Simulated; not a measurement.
# Polarisability and absorbance of two-dimensional PtSeS (model structure), part 2 of 2

A sheet has no bulk dielectric constant, so the results for PtSeS (model structure) are given per area. The structure is a model built here, which may or may not match a known phase.

DFT, PBE, plane-wave PAW, default files, scalar-relativistic, independent-particle optical response without local fields.

So far: The starting structure; Relaxation.

## (3) Ground state and bands

The self-consistent density comes first; it also tells whether there is a gap, which decides the occupations and the need for a Drude term.

This step: DFT, PBE, plane-wave PAW, default files, scalar-relativistic, ground state.

Input file input.yaml:

```yaml
crystal:
  lattice:
    - [3.6601511963, 2.9e-09, 0.0]
    - [-1.8300756007, 3.1697839162, 0.0]
    - [0.0, 0.0, 28.6802522597]
  atoms:
    - { symbol: Pt, position: [0.3333333333, 0.6666666667, 0.3245853065] }
    - { symbol: Se, position: [0.6666666667, 0.3333333333, 0.2780022834] }
    - { symbol: S, position: [0.0, 0.0, 0.3665984461] }
  periodic: [true, true, false]
kpoints:
  mp_grid: { grid: [8, 8, 1] }
  band_path:
    path:
      - [0.0, 0.0, 0.0]
      - [0.5, 0.0, 0.0]
      - [0.33333333, 0.33333333, 0.0]
      - [0.0, 0.0, 0.0]
    npoints: 20
scf:
  occupations: { method: fermi_dirac, width: 0.05 }
  n_extra_bands: 7
hamiltonian:
  xc: pbe
  pseudopotentials: { kind: paw }
output:
  forces: true
  stress: true
  populations: true
  write_bands: true
  write_density: true
  write_potential: true
  elf: true
  volumetric_format: npy
```

Launch:

```
$ dft run input.yaml --threads 4 --pin off --max-ram 8192MiB --backend cpu --events-out ev --progress --plain --runs-dir out
```

Numbers of over 12 decimals in the logs are rounded to 6 here.

Log:

```text
[...]
Crystal: 3 atoms, lattice volume = 332.745 Å³
Basis set: ecut = 420 eV, 6491 PW (Γ), exchange–correlation on 50×50×384 points (8 copies of the dense FFT grid, shifted against one another)
Bands: 27, of which v1, the nominal top of the filled ones, is band 20 counted from 1 (19 counted from 0)
Symmetry: 6 space group operations
[...]
k-points: 10 of 64 (time reversal used)
[...]
SCF iter   1: F=—  HF=-18895.252512 eV  |F-HF|=—  |Δ(HF+E_count)|=         —  Δρ=1.20e-3  dr2=3.39e-3  ethr=1.77e-3  ⟨swp⟩=13.2  Hψ=2084  notcnv=0  defer=6
[...]
SCF iter   8: F=-18895.254001 eV  HF=-18895.254001 eV  |F-HF|=2.27e-9  |Δ(HF+E_count)|=   1.45e-6  Δρ=3.40e-6  dr2=2.81e-8  ethr=2.50e-10  ⟨swp⟩=29.0  Hψ=3139  notcnv=0
SCF 1 converged in 8 iterations: F = -18895.254001 eV  dr2 = 2.81e-8
  Residual-converged pass: ⟨swp⟩=1.0  Hψ=310  notcnv=0  max |occ|·‖R‖ = 6.9e-9 eV (tolerance 1.0e-8 eV)  dr2=2.81e-8  dr2_onsite=1.16e-9  max |Δocc| = 3.0e-16
[...]
NSCF: frozen V_eff on 61 k-points
WARN: The output density's exchange-correlation potential varies sharply where the density is thin. Do not read a vacuum level from v_tot or v_xc, or from such a field of the output density. On a cell that repeats whose density bears no net charge and no dipole along the vacuum's axis use v_es (v_loc + v_h of the components); under efield.dipole_correction with no amplitude use v_es + v_field, which holds any externa [...]
SCF converged after 8 iterations
Free energy (F): -18895.254001 eV
[...]
Internal energy: -18895.254001 eV  (E = F + TS)
E sigma→0 (E₀):  -18895.254001 eV
Entropy (-TS):   -0.000000 eV (-0.000 meV/atom)
Fermi energy:    -5.212975 eV
[...]
--- Forces (eV/Å), atoms counted from 1 ---
  atom   1  Pt     0.00000000     0.00000000    -0.00260294
  atom   2  Se    -0.00000000     0.00000000    -0.00124218
  atom   3  S      0.00000000    -0.00000000     0.00380026
  max |Σ_I F_I| component: 4.49e-5 eV/Å
--- 2D stress c σ (N/m, compression-positive) ---
        0.004494       0.000000       0.000000
        0.000000       0.004494       0.000000
        0.000000       0.000000       0.000000
  P = ½ c Tr σ = 0.0045 N/m
--- Band table (eV; the first three rows and the last of 10) ---
  k-point 0: bands = [... 16 lower, -7.1407, -6.5443, -6.1505, -6.1505, -2.9547, -2.9547, -1.2399, -0.3749, ... 3 higher]
  k-point 1: bands = [... 16 lower, -7.6187, -6.4598, -6.1296, -6.0063, -3.8143, -3.1762, -0.8214, -0.0228, ... 3 higher]
  k-point 2: bands = [... 16 lower, -8.1179, -6.5822, -6.4037, -6.1495, -4.4725, -3.3744, -0.2253, 0.1122, ... 3 higher]
  k-point 9: bands = [... 16 lower, -8.5319, -8.0985, -7.0895, -6.6986, -4.2655, -3.7474, 0.2373, 2.1943, ... 3 higher]
  the weakly bound empty levels are not read free of the cell's end (no_gap_told)
--- Löwdin populations: 3 sites ---
  site symbol       q [e]
     0     Pt     17.3790
     1     Se     16.1578
     2      S      6.2490
  spilling = 0.005355 (of n_electrons = 40.000000)
```

Wall time 4.9 s (4 threads of Intel Xeon 6975P-C (Granite Rapids), shared host); peak memory 0.8 GiB.

Read-outs, printed or worked out from the files:

```
free energy                  : -18895.2540 eV
Fermi energy                 : -5.213 eV
gap by band count            : 1.501 eV
electrons                    : 40
symmetry operations          : 6
gap on the path              : 1.493 eV
least direct gap on the path : 1.600 eV
```

There is a gap, 1.49 eV on the path, so no carriers' term is needed.

The electronic bands at the labelled points (eV, zero at the Fermi level; v1 is the highest filled band, c1 the lowest empty one):

```csv
point,v4,v3,v2,v1,c1,c2,c3,c4
Γ,-1.93,-1.33,-0.94,-0.94,2.26,2.26,3.97,4.84
halfway,-2.90,-1.37,-1.19,-0.94,0.74,1.84,4.99,5.33
M,-3.03,-2.67,-2.65,-2.10,1.74,2.01,4.25,5.67
halfway,-3.19,-2.92,-2.02,-1.59,1.23,1.62,4.98,6.75
K,-3.40,-2.89,-1.79,-1.52,0.90,1.38,5.59,7.62
halfway,-2.94,-1.65,-1.43,-0.78,1.07,1.19,5.46,5.79
Γ,-1.93,-1.33,-0.94,-0.94,2.26,2.26,3.97,4.84
```

Valence density in the ca plane at fractional y = 0.000, with atoms of S within 0.2 Å of it. It is the smooth field of the valence electrons, not physical close to the nuclei.

Values in units of 1e-1 e/Å³, 6 rows by 16 columns, each cell a mean:
```
0.0 0.0 0.0 0.0 0.0 0.0 0.2 0.5 1.5 8.0 8.7 1.3 0.0 0.0 0.0 0.0
0.0 0.0 0.0 0.0 0.0 0.1 0.6 2.0 2.8 4.7 3.6 0.4 0.0 0.0 0.0 0.0
0.0 0.0 0.0 0.0 0.0 0.1 1.2 4.4 5.6 3.3 0.8 0.1 0.0 0.0 0.0 0.0
0.0 0.0 0.0 0.0 0.0 0.1 1.0 3.8 4.8 3.4 1.2 0.2 0.0 0.0 0.0 0.0
0.0 0.0 0.0 0.0 0.0 0.0 0.4 1.3 2.1 6.1 5.6 0.7 0.0 0.0 0.0 0.0
0.0 0.0 0.0 0.0 0.0 0.0 0.2 0.4 1.4 7.6 8.5 1.5 0.0 0.0 0.0 0.0
```
Atoms in or near the plane, at fractional coordinates: S at (0.37, 0.00).

ELF in the ca plane at fractional y = 0.000, with atoms of S within 0.2 Å of it. It is the smooth field of the valence electrons, not physical close to the nuclei.

Ten even steps from '0' (0.00) to '9' (0.94), each cell a mean:
```
00000000000000000000257427998631000000000000
00000000000000011111147889987420000000000000
00000000000001234432225777764200000000000000
00000000000023566653223333210000000000000000
00000000000124677764333210000000000000000000
00000000000124677764332221100000000000000000
00000000000012455543223555532100000000000000
00000000000000122221237888876310000000000000
00000000000000000000258658998531000000000000
00000000000000000000267206998631000000000000
```
Atoms in or near the plane, at fractional coordinates: S at (0.37, 0.00).

## (4) Spectrum

The spectrum is a sum over vertical transitions between filled and empty bands at the fixed density, so many empty bands are needed.

This step: DFT, PBE, plane-wave PAW, default files, scalar-relativistic, independent-particle optical response without local fields.

input.yaml, the sections that differ from step 3:

```yaml
kpoints:
  mp_grid: { grid: [8, 8, 1] }
scf:
  occupations: { method: fixed }
output:
  optics:
    e_range: [0, 20]
    de: 0.05
    sigma: 0.05
    nscf_kmesh: { grid: [15, 15, 1] }
    bands: { spectra_wanted_up_to: 20 }
# crystal, hamiltonian: as in step 3
```

Log:

```text
[...]
Crystal: 3 atoms, lattice volume = 332.745 Å³
Basis set: ecut = 420 eV, 6491 PW (Γ)
Bands: 24, of which v1, the nominal top of the filled ones, is band 20 counted from 1 (19 counted from 0)
Symmetry: 6 space group operations
[...]
k-points: 10 of 64 (time reversal used)
[...]
SCF iter   1: F=—  HF=-18895.252262 eV  |F-HF|=—  |Δ(HF+E_count)|=         —  Δρ=1.19e-3  dr2=3.44e-3  ethr=1.77e-3  ⟨swp⟩=7.4  Hψ=1271  notcnv=0  defer=20
[...]
SCF iter  11: F=-18895.254045 eV  HF=-18895.254045 eV  |F-HF|=2.18e-11  |Δ(HF+E_count)|=  1.75e-10  Δρ=7.66e-8  dr2=8.76e-12  ethr=1.00e-12  ⟨swp⟩=14.7  Hψ=1650  notcnv=0
SCF 1 converged in 11 iterations: F = -18895.254045 eV  dr2 = 8.76e-12
[...]
output.optics: what the bands over the 110 summed would add to eps1, eps2 and the energy-loss function is held between a lower and an upper bound (6 Lanczos steps). eps1, eps2 and their loss function (loss_summed_bands) are given on every row as the summed bands alone make them. Along an axis, on a row where the two bounds hold the loss function to about 1 % of the greater of itself and 0.5 % of |1/eps|, its cell (loss_completed) is given, with the completed eps1 and eps2 that it is formed of (a cell that is left empty reads nan in the table and null in the record). The two bounds hold it so along every axis on all 401 rows up to 20.000 eV. [rest of the remark cut]
SCF converged after 11 iterations
Free energy (F): -18895.254045 eV
[...]
Internal energy: -18895.254045 eV  (E = F + TS)
E sigma→0 (E₀):  -18895.254045 eV
Fermi energy:    -5.973046 eV
[...]
--- Band table (eV; the first three rows and the last of 10) ---
  k-point 0: bands = [... 16 lower, -7.1406, -6.5442, -6.1504, -6.1504, -2.9545, -2.9545, -1.2377, -0.3783]
  k-point 1: bands = [... 16 lower, -7.6186, -6.4597, -6.1295, -6.0062, -3.8142, -3.1761, -0.8190, -0.0288]
  k-point 2: bands = [... 16 lower, -8.1178, -6.5821, -6.4036, -6.1494, -4.4724, -3.3743, -0.2239, 0.1129]
  k-point 9: bands = [... 16 lower, -8.5317, -8.0984, -7.0894, -6.6984, -4.2654, -3.7473, 0.2374, 2.1950]
```

Run time: 45 s. Hardware: 4 threads; peak memory 1.6 GiB; 2.8 min of CPU time.

Numbers from this step:

```
static polarisability along x                         : 7.570 Å
onset (0.5 % absorbance, or the direct gap if higher) : 1.621 eV
strongest absorbance peak                             : 6.706 eV
peak absorbance                                       : 19.34 %
least direct gap on the mesh                          : 1.621 eV
bands summed                                          : 110
spectra valid up to                                   : 27.30 eV
program's estimate of the k-sum error in Im epsilon   : 0.07 %
electrons in the f-sum                                : 22.64
```

The absorbance of the free sheet, E ∥ x or y has structure finer than the step of the table below, so its rows give means over 0.5 eV, whole bins alone (the curve runs from 0 to 20 eV). Peaks (eV: height): 2.05: 18.8, 2.90: 18.2, 3.70: 13.0, 4.30: 12.9, 6.70: 19.3, 11.25: 13.4, 12.55: 13.7.

Table of absorbance of the free sheet, E ∥ x or y by photon energy; means over each step:

photon energy (eV), absorbance of the free sheet, E ∥ x or y (%) and a bar:
```
      1.0        0.0 
      1.5        3.2 ######
      2.0       15.8 #############################
      2.5       11.7 ######################
      3.0       14.2 ##########################
      3.5       10.1 ###################
      4.0        8.1 ###############
      4.5        6.6 ############
      5.0        6.2 ############
      5.5        4.9 #########
      6.0       11.0 ####################
      6.5       16.3 ##############################
      7.0       14.5 ###########################
      7.5        9.7 ##################
      8.0        6.3 ############
      8.5        5.0 #########
      9.0        5.0 #########
      9.5        6.1 ###########
     10.0        7.8 ##############
     10.5        7.6 ##############
     11.0        9.7 ##################
     11.5       12.0 ######################
     12.0       11.1 ####################
     12.5       12.6 #######################
     13.0        8.7 ################
     13.5        8.0 ###############
     14.0        8.0 ###############
     14.5        6.9 #############
     15.0        6.3 ############
     15.5        5.2 ##########
     16.0        4.4 ########
     16.5        4.4 ########
     17.0        4.2 ########
     17.5        3.7 #######
     18.0        3.3 ######
     18.5        3.2 ######
     19.0        2.9 #####
     19.5        2.7 #####
```

The Im polarisability per area, E ∥ x or y has structure finer than the step of the table below, so its rows give means over 0.5 eV, whole bins alone (the curve runs from 0 to 20 eV). Peaks (eV: height): 1.85: 16.8, 2.05: 18.0, 2.90: 12.2, 4.30: 5.44, 6.70: 5.70.

The Im polarisability per area, E ∥ x or y by photon energy; means over each step:

| photon energy (eV) | Im polarisability per area, E ∥ x or y (Å) |
| --- | --- |
| 1.0 | 0 |
| 1.5 | 3.38 |
| 2.0 | 14.9 |
| 2.5 | 8.43 |
| 3.0 | 8.89 |
| 3.5 | 5.06 |
| 4.0 | 3.51 |
| 4.5 | 2.55 |
| 5.0 | 2.09 |
| 5.5 | 1.50 |
| 6.0 | 3.26 |
| 6.5 | 4.74 |
| 7.0 | 3.88 |
| 7.5 | 2.30 |
| 8.0 | 1.33 |
| 8.5 | 0.975 |
| 9.0 | 0.925 |
| 9.5 | 1.08 |
| 10.0 | 1.33 |
| 10.5 | 1.23 |
| 11.0 | 1.54 |
| 11.5 | 1.86 |
| 12.0 | 1.64 |
| 12.5 | 1.82 |
| 13.0 | 1.17 |
| 13.5 | 1.02 |
| 14.0 | 0.976 |
| 14.5 | 0.801 |
| 15.0 | 0.711 |
| 15.5 | 0.562 |
| 16.0 | 0.450 |
| 16.5 | 0.439 |
| 17.0 | 0.402 |
| 17.5 | 0.350 |
| 18.0 | 0.302 |
| 18.5 | 0.285 |
| 19.0 | 0.243 |
| 19.5 | 0.220 |

Table of Re polarisability per area, E ∥ x or y by photon energy:

| photon energy (eV) | Re polarisability per area, E ∥ x or y (Å) |
| --- | --- |
| 0 | 7.57 |
| 1 | 9.20 |
| 2 | 9.98 |
| 3 | -2.60 |
| 4 | -1.94 |
| 5 | 0.0374 |
| 6 | 2.04 |
| 7 | -1.91 |
| 8 | -1.28 |
| 9 | -0.546 |
| 10 | -0.108 |
| 11 | 0.338 |
| 12 | -0.558 |
| 13 | -1.32 |
| 14 | -0.878 |
| 15 | -0.920 |
| 16 | -0.810 |
| 17 | -0.668 |
| 18 | -0.613 |
| 19 | -0.515 |
| 20 | -0.466 |

## (5) Static response with local fields

A static field by perturbation theory: the induced potential is included, and the Born charges come with it.

This step: DFT, PBE, plane-wave PAW, default files, scalar-relativistic, static field response by perturbation theory with local fields.

input.yaml, as its differences from that of step 4:

```diff
@@ -17,8 +17,2 @@
   pseudopotentials: { kind: paw }
-output:
-  optics:
-    e_range: [0, 20]
-    de: 0.05
-    sigma: 0.05
-    nscf_kmesh: { grid: [15, 15, 1] }
-    bands: { spectra_wanted_up_to: 20 }
+dielectric: {}
```

Log:

```text
[...]
Crystal: 3 atoms, lattice volume = 332.745 Å³
Basis set: ecut = 420 eV, 6491 PW (Γ), exchange–correlation on 50×50×384 points (8 copies of the dense FFT grid, shifted against one another)
Bands: 24, of which v1, the nominal top of the filled ones, is band 20 counted from 1 (19 counted from 0)
Symmetry: 6 space group operations
k-points: 21 of 64 (irreducible under 2 space group operations, time reversal used)
[...]
SCF iter   1: F=—  HF=-18895.252453 eV  |F-HF|=—  |Δ(HF+E_count)|=         —  Δρ=1.19e-3  dr2=3.45e-3  ethr=1.77e-3  ⟨swp⟩=7.5  Hψ=2675  notcnv=0  defer=42
[...]
SCF iter  10: F=-18895.254001 eV  HF=-18895.254001 eV  |F-HF|=1.27e-9  |Δ(HF+E_count)|=   3.41e-9  Δρ=1.52e-7  dr2=8.26e-11  ethr=1.00e-12  ⟨swp⟩=15.3  Hψ=3434  notcnv=0
SCF 1 converged in 10 iterations: F = -18895.254001 eV  dr2 = 8.26e-11
[...]
DFPT response loops at Γ: preconditioner auto → none (the input reference at scf.mixing.eps_inf says where Resta's filter doesn't serve); β = 0.50; Broyden in place of MSR1
── the response to a field inside a basis, on 10×10×1 k-points: an SCF that follows is theirs, and a resumed run solves both again ──
Bands: 21, of which v1, the nominal top of the filled ones, is band 20 counted from 1 (19 counted from 0)
k-points: 30 of 100 (irreducible under 2 space group operations, time reversal used)
[...]
Eigensolver: Dense (30 Hₖ)
SCF iter   1: F=—  HF=-18895.242570 eV  |F-HF|=—  |Δ(HF+E_count)|=         —  Δρ=1.17e-4  dr2=9.82e-6  ethr=1.00e-1
[...]
SCF iter   5: F=-18895.242574 eV  HF=-18895.242574 eV  |F-HF|=1.88e-8  |Δ(HF+E_count)|=   1.83e-7  Δρ=6.68e-6  dr2=4.86e-8  ethr=6.63e-9
SCF 1 converged in 5 iterations: F = -18895.242574 eV  dr2 = 4.86e-8
[...]
SCF converged after 10 iterations
Free energy (F): -18895.254001 eV
[...]
Internal energy: -18895.254001 eV  (E = F + TS)
E sigma→0 (E₀):  -18895.254001 eV
Fermi energy:    -5.973121 eV
[...]
--- Band table (eV; the first three rows and the last of 21) ---
  k-point 0: bands = [... 16 lower, -7.1407, -6.5443, -6.1505, -6.1505, -2.9546, -2.9546, -1.2399, -0.3747]
  k-point 1: bands = [... 16 lower, -7.6187, -6.4598, -6.1295, -6.0063, -3.8143, -3.1761, -0.8213, -0.0225]
  k-point 2: bands = [... 16 lower, -8.1179, -6.5822, -6.4037, -6.1495, -4.4725, -3.3743, -0.2252, 0.1124]
  k-point 20: bands = [... 16 lower, -8.1982, -7.8261, -7.3480, -6.3349, -4.3470, -3.6560, 0.2990, 1.2435]
--- Dielectric response (ions clamped): 3 representative field directions + reference, inside a basis on a mesh of 100 k-points (Σ response iterations 18) ---
  ε∞ (high-frequency dielectric tensor):
        4.036814     0.000000    -0.000000
        0.000000     4.036814     0.000000
       -0.000000     0.000000     1.162431
  α∞ (the layer's polarisability for a field applied outside it; Å, Gaussian; ε∞ is over the cell's 28.680 Å):
        6.930927     0.000000    -0.000000
        0.000000     6.930927     0.000000
       -0.000000     0.000000     0.370716
  Born effective charges Z* (e; rows j = field, columns β = displacement):
    site 0:
         2.46542    0.00000   -0.00000
         0.00000    2.46542    0.00000
        -0.00000   -0.00000   -0.00586
    site 1:
        -0.99921   -0.00000    0.00000
        -0.00000   -0.99921   -0.00000
        -0.00000    0.00000    0.00576
    site 2:
        -1.46620   -0.00000    0.00000
        -0.00000   -1.46620   -0.00000
         0.00000    0.00000    0.00010
  Z* charge neutrality: 3.796e-3 e pre-enforcement
  solved inside a basis spanned on kpoints, on 10×10×1 k-points, its susceptibility summed on 14×14×2: ε∞ is read to err by 1.4e-2, Z* by 2.1e-2 e (field_mesh: kpoints solves on kpoints); Z* is corrected for what the basis lacks
```

Run time: 32 s. Hardware: 4 threads; peak memory 1.3 GiB.

Numbers from this step:

| Item | Value |
| --- | --- |
| static polarisability along x | 6.931 Å |

Polarisability per area with local fields (Å):

```
6.93 0.00 0.00
0.00 6.93 0.00
0.00 0.00 0.37
```

Diagonal elements. Born, by row:

```
atom  Z*xx (e)  Z*yy (e)  Z*zz (e)
 Pt1     2.465     2.465    -0.006
 Se2    -0.999    -0.999     0.006
  S3    -1.466    -1.466         0
```

The principal values of the polarisability per area with local fields are 0.37, 6.93 and 6.93 Å.

## (6) Results

| Quantity | Value |
| --- | --- |
| gap on the path | 1.49 eV |
| least direct gap on the path | 1.60 eV |
| static polarisability along x | 7.57 Å |
| onset (0.5 % absorbance, or the direct gap if higher) | 1.62 eV |
| strongest absorbance peak | 6.71 eV |
| peak absorbance | 19.3 % |
| static polarisability along x (static response with local fields) | 6.93 Å |

In words: At this level (PBE, independent particles) the PtSeS sheet has a static in-plane polarisability of 7.57 Å (6.93 Å with local fields) and absorbs 14.7 % of green light at normal incidence. The gap is indirect (1.49 eV), so absorption without phonons can begin only at the direct gap of 1.60 eV. Lines 0.05 eV wide carry a tail of absorption under the direct gap, past the threshold already at 1.52 eV. In the base run the highest peak of the absorbance is 19.3 % of normally incident light, at 6.71 eV (E ∥ x, up to 20 eV). With local fields and the functional's kernel the static response is 6.93 against 7.57 for independent particles (-8 %). In the base spectrum excitons and phonon-assisted transitions are missing, and so are local fields; PBE gaps are as a rule too small, which pulls the onset down and the polarisability up. In the base run ε includes the program's bounded estimate of what the bands above those summed add. Spin-orbit coupling is left out although heavy atoms are present. In the base run the cell is 28.7 Å high, and the in-plane polarisability is (ε − 1) times that height over 4π; a run in another cell uses its own height.

[Logs are printed without paths, hosts, clocks, repeated set-up lines and the standing remarks that a program may print on its own settings, such as how far it seeks lower states.]

[Hosts, paths, dates, database ids (printed as entryN), source tags and the programs' standing remarks are cut or masked in the printed files.]
